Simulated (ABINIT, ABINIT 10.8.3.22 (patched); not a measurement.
## LiF (Griceite): one start, several treatments of the self-energy

How much does the gap of LiF (Griceite) depend on the approximation to the self-energy?

Calculated with ABINIT 10.8.3.22 (patched build); PBE and many-body steps on it, plane waves.

Report form: the programs' logs are mostly left out.

## (1) Set-up

Symmetry: Fm-3m, No. 225, cubic system. Conventional cell: a = 4.028 Å, b = 4.028 Å, c = 4.028 Å, α = 90.00°, β = 90.00°, γ = 90.00°. Nearest to Li lie 6 F at 2.01 Å. Nearest to F lie 6 Li at 2.01 Å. Farther neighbours and most contacts between anions are not listed.

The cell and positions come from the Crystallography Open Database and are kept as given unless a step says otherwise.

## (2) Empty states on the mesh, 6×6×6 mesh, 31 bands

This step: ABINIT 10.8.3.22 (patched build); DFT, PBE, plane waves, norm-conserving pseudopotentials.

The sums over transitions need many empty states on a uniform mesh; this step solves for them.

The input, run.abi:

```
acell 3*1.0 Angstrom
rprim 
  0.000000000000 2.014000000000 2.014000000000
  2.014000000000 0.000000000000 2.014000000000
  2.014000000000 2.014000000000 -0.000000000000
ntypat 2
znucl 3 9
natom 2
typat 1 2
xred 
  0.000000000000 0.000000000000 0.000000000000
  0.500000000000 0.500000000000 0.500000000000
pp_dirpath "pseudos"
pseudos "Li.upf, F.upf"
ecut 36
ngkpt 6 6 6
nshiftk 1
shiftk 0 0 0
kptopt 1
chksymbreak 0
iscf -2
irdden 1
istwfk *1
nband 31
nbdbuf 4
tolwfr 1e-09
nstep 60
prtvol 0
indata_prefix "in"
outdata_prefix "out"
tmpdata_prefix "tmp"
```

Run with:

```
$ abinit run.abi > log
```

Elapsed: 7.3 s, on 1 MPI rank of Arm Neoverse V1, shared host; peak memory 0.06 GiB.

This step gave:

```yaml
gap: 9.114 eV
k_of_the_valence_top: 0, 0, 0
k_of_the_conduction_bottom: 0, 0, 0
least_direct_gap: 9.114 eV
k_points_computed: 16
lowest_point_of_the_top_converged_band_above_the_valence_top: 64.4722 eV
```

On this mesh the gap is 9.114 eV.

The density comes from a self-consistent run that is not shown.

## (3) Screening, 6×6×6 mesh, 27 bands, screening to 152.4 eV

The RPA dielectric matrix is built and inverted for each q.

This step: RPA screening on PBE, plane waves, norm-conserving pseudopotentials.

run.abi, as its differences from that of step 2:

```diff
@@ -20,10 +20,11 @@
 chksymbreak 0
-iscf -2
-irdden 1
 istwfk *1
-nband 31
-nbdbuf 4
-tolwfr 1e-09
-nstep 60
-prtvol 0
+occopt 1
+irdwfk 1
+optdriver 3
+nband 27
+ecuteps 5.6
+inclvkb 2
+awtr 1
+symchi 1
 indata_prefix "in"
```

Run with:

```
$ abinit run.abi > log
```

Elapsed: 26 s, on 1 MPI rank; peak memory 0.17 GiB.

This step gave:

- ε∞ with local fields, on this mesh, along the program's q direction: 1.967
- the same without local fields: 2.060
- plasma frequency: 29.05 eV
- plane waves in the screening matrix: 65

Local fields lower ε∞ by 5 %.

## (4) G0W0, Godby-Needs plasmon pole

The self-energy is evaluated for the states that the input lists, and the levels follow from it, in one-shot runs by the linearised quasiparticle equation.

This step: G0W0 on PBE, plane waves, norm-conserving pseudopotentials.

run.abi, as its differences from that of step 3:

```diff
@@ -23,8 +23,15 @@
 irdwfk 1
-optdriver 3
+optdriver 4
 nband 27
+gwcalctyp 0
+ecutsigx 36
+symsigma 1
+nkptgw 1
+kptgw 
+  0.0000000000 0.0000000000 0.0000000000
+bdgw 
+  3 9
 ecuteps 5.6
-inclvkb 2
-awtr 1
-symchi 1
+irdscr 1
+ppmodel 1
 indata_prefix "in"
```

Run with:

```
$ abinit run.abi > log
```

Wall time 2.8 s (1 MPI rank); peak memory 0.17 GiB.

Numbers from this step:

```
G0W0 gap on the points computed              : 13.19 eV
starting gap on the mesh                     : 9.114 eV
k of the valence top                         : 0, 0, 0
k of the conduction bottom                   : 0, 0, 0
Z at the valence top                         : 0.831
Z at the conduction bottom                   : 0.894
least direct G0W0 gap on the computed points : 13.19 eV
```

The gap on the mesh goes from 9.11 eV to 13.19 eV, a correction of +4.08 eV.

## (5) G0W0, Hybertsen-Louie plasmon pole

run.abi, as its differences from that of step 4:

```diff
@@ -35,3 +35,3 @@
 irdscr 1
-ppmodel 1
+ppmodel 2
 indata_prefix "in"
```

Run with:

```
$ abinit run.abi > log
```

The job ended after 2.8 s (1 MPI rank; peak memory 0.17 GiB).

This step gave:

```yaml
g0w0_gap_on_the_points_computed: 13.71 eV
starting_gap_on_the_mesh: 9.114 eV
k_of_the_valence_top: 0, 0, 0
k_of_the_conduction_bottom: 0, 0, 0
z_at_the_valence_top: 0.892
z_at_the_conduction_bottom: 0.925
least_direct_g0w0_gap_on_the_computed_points: 13.71 eV
```

Against G0W0 in ABINIT (6×6×6 mesh, 27 bands, screening to 152.4 eV, Godby-Needs plasmon pole), the gap moves by +0.522 eV.

## (6) G0W0, von der Linden-Horsch plasmon pole

run.abi, as its differences from that of step 5:

```diff
@@ -35,3 +35,3 @@
 irdscr 1
-ppmodel 2
+ppmodel 3
 indata_prefix "in"
```

Run with:

```
$ abinit run.abi > log
```

Run time: 2.4 s. Hardware: 1 MPI rank; peak memory 0.17 GiB.

This step gave:

```
G0W0 gap on the points computed              : 13.41 eV
starting gap on the mesh                     : 9.114 eV
k of the valence top                         : 0, 0, 0
k of the conduction bottom                   : 0, 0, 0
least direct G0W0 gap on the computed points : 13.41 eV
```

Against G0W0 in ABINIT (6×6×6 mesh, 27 bands, screening to 152.4 eV, Godby-Needs plasmon pole), the gap moves by +0.221 eV.

## (7) G0W0, Engel-Farid plasmon pole

run.abi, as its differences from that of step 6:

```diff
@@ -35,3 +35,3 @@
 irdscr 1
-ppmodel 3
+ppmodel 4
 indata_prefix "in"
```

Run with:

```
$ abinit run.abi > log
```

Elapsed: 2.4 s, on 1 MPI rank; peak memory 0.17 GiB.

Numbers from this step:

- G0W0 gap on the points computed: 13.21 eV
- starting gap on the mesh: 9.114 eV
- k of the valence top: 0, 0, 0
- k of the conduction bottom: 0, 0, 0
- least direct G0W0 gap on the computed points: 13.21 eV

Against G0W0 in ABINIT (6×6×6 mesh, 27 bands, screening to 152.4 eV, Godby-Needs plasmon pole), the gap moves by +0.023 eV.

## (8) One-shot SEX

This step: one-shot SEX on PBE, plane waves, norm-conserving pseudopotentials.

run.abi, as its differences from that of step 7:

```diff
@@ -25,3 +25,3 @@
 nband 27
-gwcalctyp 0
+gwcalctyp 6
 ecutsigx 36
@@ -35,3 +35,2 @@
 irdscr 1
-ppmodel 4
 indata_prefix "in"
```

Run with:

```
$ abinit run.abi > log
```

It took 1.9 s on 1 MPI rank; peak memory 0.13 GiB.

This step gave:

| Property | Result |
| --- | --- |
| quasiparticle gap on the points computed | 11.05 eV |
| starting gap on the mesh | 9.114 eV |
| k of the valence top | 0, 0, 0 |
| k of the conduction bottom | 0, 0, 0 |
| least direct quasiparticle gap on the computed points | 11.05 eV |

Against G0W0 in ABINIT (6×6×6 mesh, 27 bands, screening to 152.4 eV, Godby-Needs plasmon pole), the gap moves by −2.137 eV.

## (9) One-shot COHSEX

This step: one-shot COHSEX on PBE, plane waves, norm-conserving pseudopotentials.

run.abi, as its differences from that of step 8:

```diff
@@ -25,3 +25,3 @@
 nband 27
-gwcalctyp 6
+gwcalctyp 7
 ecutsigx 36
```

Run with:

```
$ abinit run.abi > log
```

The job ended after 1.9 s (1 MPI rank; peak memory 0.13 GiB).

This step gave:

* quasiparticle gap on the points computed: 14.89 eV
* starting gap on the mesh: 9.114 eV
* k of the valence top: 0, 0, 0
* k of the conduction bottom: 0, 0, 0
* least direct quasiparticle gap on the computed points: 14.89 eV

Against G0W0 in ABINIT (6×6×6 mesh, 27 bands, screening to 152.4 eV, Godby-Needs plasmon pole), the gap moves by +1.703 eV.

## (10) One-shot Hartree-Fock

This step: one-shot Hartree-Fock on PBE, plane waves, norm-conserving pseudopotentials.

run.abi, as its differences from that of step 9:

```diff
@@ -24,4 +24,4 @@
 optdriver 4
-nband 27
-gwcalctyp 7
+nband 9
+gwcalctyp 5
 ecutsigx 36
@@ -33,4 +33,4 @@
   3 9
-ecuteps 5.6
-irdscr 1
+ixc_sigma 40
+fftgw 31
 indata_prefix "in"
```

Run with:

```
$ abinit run.abi > log
```

The job ended after 1.7 s (1 MPI rank; peak memory 0.12 GiB).

This step gave:

* quasiparticle gap on the points computed: 21.64 eV
* starting gap on the mesh: 9.114 eV
* k of the valence top: 0, 0, 0
* k of the conduction bottom: 0, 0, 0
* least direct quasiparticle gap on the computed points: 21.64 eV

Against G0W0 in ABINIT (6×6×6 mesh, 27 bands, screening to 152.4 eV, Godby-Needs plasmon pole), the gap moves by +8.452 eV.

## (11) Screening, 6×6×6 mesh, 27 bands, screening to 152.4 eV

This step: RPA screening on PBE, plane waves, norm-conserving pseudopotentials.

run.abi, as its differences from that of step 10:

```diff
@@ -23,14 +23,14 @@
 irdwfk 1
-optdriver 4
-nband 9
-gwcalctyp 5
-ecutsigx 36
-symsigma 1
-nkptgw 1
-kptgw 
-  0.0000000000 0.0000000000 0.0000000000
-bdgw 
-  3 9
-ixc_sigma 40
-fftgw 31
+optdriver 3
+nband 27
+ecuteps 5.6
+inclvkb 2
+awtr 1
+symchi 1
+gwcalctyp 2
+nfreqre 16
+freqremax 40 eV
+nfreqim 8
+spmeth 1
+nomegasf 120
 indata_prefix "in"
```

Run with:

```
$ abinit run.abi > log
```

Wall time 31 s (1 MPI rank); peak memory 0.18 GiB.

This step gave:

| Quantity | Value |
| --- | --- |
| ε∞ with local fields, on this mesh, along the program's q direction | 1.968 |
| the same without local fields | 2.062 |
| plasma frequency | 29.05 eV |
| plane waves in the screening matrix | 65 |

## (12) G0W0, contour deformation

This step: G0W0 on PBE, plane waves, norm-conserving pseudopotentials.

run.abi, as its differences from that of step 11:

```diff
@@ -23,14 +23,14 @@
 irdwfk 1
-optdriver 3
+optdriver 4
 nband 27
+gwcalctyp 2
+ecutsigx 36
+symsigma 1
+nkptgw 1
+kptgw 
+  0.0000000000 0.0000000000 0.0000000000
+bdgw 
+  3 9
 ecuteps 5.6
-inclvkb 2
-awtr 1
-symchi 1
-gwcalctyp 2
-nfreqre 16
-freqremax 40 eV
-nfreqim 8
-spmeth 1
-nomegasf 120
+irdscr 1
 indata_prefix "in"
```

Run with:

```
$ abinit run.abi > log
```

It took 2.6 s on 1 MPI rank; peak memory 0.19 GiB.

This step gave:

```yaml
g0w0_gap_on_the_points_computed: 13.17 eV
starting_gap_on_the_mesh: 9.114 eV
k_of_the_valence_top: 0, 0, 0
k_of_the_conduction_bottom: 0, 0, 0
least_direct_g0w0_gap_on_the_computed_points: 13.17 eV
```

Against G0W0 in ABINIT (6×6×6 mesh, 27 bands, screening to 152.4 eV, Godby-Needs plasmon pole), the gap moves by −0.019 eV.

## (13) Screening, 6×6×6 mesh, 27 bands, screening to 152.4 eV

This step: RPA screening on PBE, plane waves, norm-conserving pseudopotentials.

run.abi, as its differences from that of step 12:

```diff
@@ -23,14 +23,11 @@
 irdwfk 1
-optdriver 4
+optdriver 3
 nband 27
-gwcalctyp 2
-ecutsigx 36
-symsigma 1
-nkptgw 1
-kptgw 
-  0.0000000000 0.0000000000 0.0000000000
-bdgw 
-  3 9
 ecuteps 5.6
-irdscr 1
+inclvkb 2
+awtr 1
+symchi 1
+gwcalctyp 1
+nfreqre 0
+nfreqim 16
 indata_prefix "in"
```

Run with:

```
$ abinit run.abi > log
```

The job ended after 39 s (1 MPI rank; peak memory 0.17 GiB).

Numbers from this step:

```
ε∞ with local fields, on this mesh, along the program's q direction : 1.967
the same without local fields                                       : 2.060
plasma frequency                                                    : 29.05 eV
plane waves in the screening matrix                                 : 65
```

## (14) G0W0, analytic continuation

This step: G0W0 on PBE, plane waves, norm-conserving pseudopotentials.

run.abi, as its differences from that of step 13:

```diff
@@ -23,11 +23,16 @@
 irdwfk 1
-optdriver 3
+optdriver 4
 nband 27
+gwcalctyp 1
+ecutsigx 36
+symsigma 1
+nkptgw 1
+kptgw 
+  0.0000000000 0.0000000000 0.0000000000
+bdgw 
+  3 9
 ecuteps 5.6
-inclvkb 2
-awtr 1
-symchi 1
-gwcalctyp 1
-nfreqre 0
-nfreqim 16
+irdscr 1
+nomegasi 12
+omegasimax 25 eV
 indata_prefix "in"
```

Run with:

```
$ abinit run.abi > log
```

Wall time 2.7 s (1 MPI rank); peak memory 0.19 GiB.

Numbers from this step:

| Property | Result |
| --- | --- |
| G0W0 gap on the points computed | 13.15 eV |
| starting gap on the mesh | 9.114 eV |
| k of the valence top | 0, 0, 0 |
| k of the conduction bottom | 0, 0, 0 |
| least direct G0W0 gap on the computed points | 13.15 eV |

Against G0W0 in ABINIT (6×6×6 mesh, 27 bands, screening to 152.4 eV, Godby-Needs plasmon pole), the gap moves by −0.041 eV.

## (15) Side by side

Times are wall times on 1 MPI rank of Arm Neoverse V1, shared host, good to a factor of about two. A run's time includes the screening step that it read.

```
                                     run   mesh  bands  screening cutoff (eV)  DFT gap (eV)  gap on the mesh (eV)  direct (eV)  ε∞ used   time
          G0W0, Godby-Needs plasmon pole  6×6×6     27                  152.4         9.114                13.192       13.192     1.97   29 s
      G0W0, Hybertsen-Louie plasmon pole  6×6×6     27                  152.4         9.114                13.714       13.714     1.97   29 s
G0W0, von der Linden-Horsch plasmon pole  6×6×6     27                  152.4         9.114                13.413       13.413     1.97   28 s
          G0W0, Engel-Farid plasmon pole  6×6×6     27                  152.4         9.114                13.215       13.215     1.97   28 s
                            one-shot SEX  6×6×6     27                  152.4         9.114                11.055       11.055     1.97   28 s
                         one-shot COHSEX  6×6×6     27                  152.4         9.114                14.895       14.895     1.97   28 s
                   one-shot Hartree-Fock  6×6×6      -                      -         9.114                21.644       21.644        -  1.7 s
               G0W0, contour deformation  6×6×6     27                  152.4         9.114                13.173       13.173     1.97   33 s
             G0W0, analytic continuation  6×6×6     27                  152.4         9.114                13.151       13.151     1.97   42 s
```

## (16) What came out

| Item | Value |
| --- | --- |
| G0W0, Godby-Needs plasmon pole | 13.192 eV |
| G0W0, Hybertsen-Louie plasmon pole | 13.714 eV |
| G0W0, von der Linden-Horsch plasmon pole | 13.413 eV |
| G0W0, Engel-Farid plasmon pole | 13.215 eV |
| one-shot SEX | 11.055 eV |
| one-shot COHSEX | 14.895 eV |
| one-shot Hartree-Fock | 21.644 eV |
| G0W0, contour deformation | 13.173 eV |
| G0W0, analytic continuation | 13.151 eV |
| known limits | not at the basis limit |

In words: G0W0, Hybertsen-Louie plasmon pole: +0.522 eV against G0W0, Godby-Needs plasmon pole. G0W0, von der Linden-Horsch plasmon pole: +0.221 eV against G0W0, Godby-Needs plasmon pole. G0W0, Engel-Farid plasmon pole: +0.023 eV against G0W0, Godby-Needs plasmon pole. One-shot SEX: −2.137 eV against G0W0, Godby-Needs plasmon pole. One-shot COHSEX: +1.703 eV against G0W0, Godby-Needs plasmon pole. One-shot Hartree-Fock: +8.452 eV against G0W0, Godby-Needs plasmon pole. G0W0, contour deformation: −0.019 eV against G0W0, Godby-Needs plasmon pole. G0W0, analytic continuation: −0.041 eV against G0W0, Godby-Needs plasmon pole. Bare exchange alone opens the gap to 21.64 eV; against G0W0, correlation takes back 8.45 eV. Static COHSEX lies above G0W0: it lacks the factor Z and overstates the Coulomb hole of the filled states. Bands and cutoff are finite, so the gap is not at the basis limit. The miss can reach some tenths of an eV and take either sign; the mesh is an error of its own. In the G0W0 runs levels were corrected at 1 k point alone, so a gap called «on the mesh» is the least over those, and an edge elsewhere would be missed.

[Paths, hosts, dates, memory and timing lines, banners, echoed tables and standing remarks are left out of the program output.]

[Logs are printed without paths, hosts, clocks, repeated set-up lines and the standing remarks that a program may print on its own settings, such as how far it seeks lower states.]

[Runs of the session that timed out or met a known fault of the program may be left out.]

[Hosts, paths, dates, database ids (printed as entryN), source tags and the programs' standing remarks are cut or masked in the printed files.]

[G0W0 gaps are taken among the corrected bands and points alone; a level outside them can change the order at an edge.]

[Where the unnamed code stands beside ABINIT at settings called matched, ABINIT's density can come from a denser mesh and the files from another edition; pairs whose starting gaps differed by over 0.03 eV were left out, so agreement reads better than it is.]
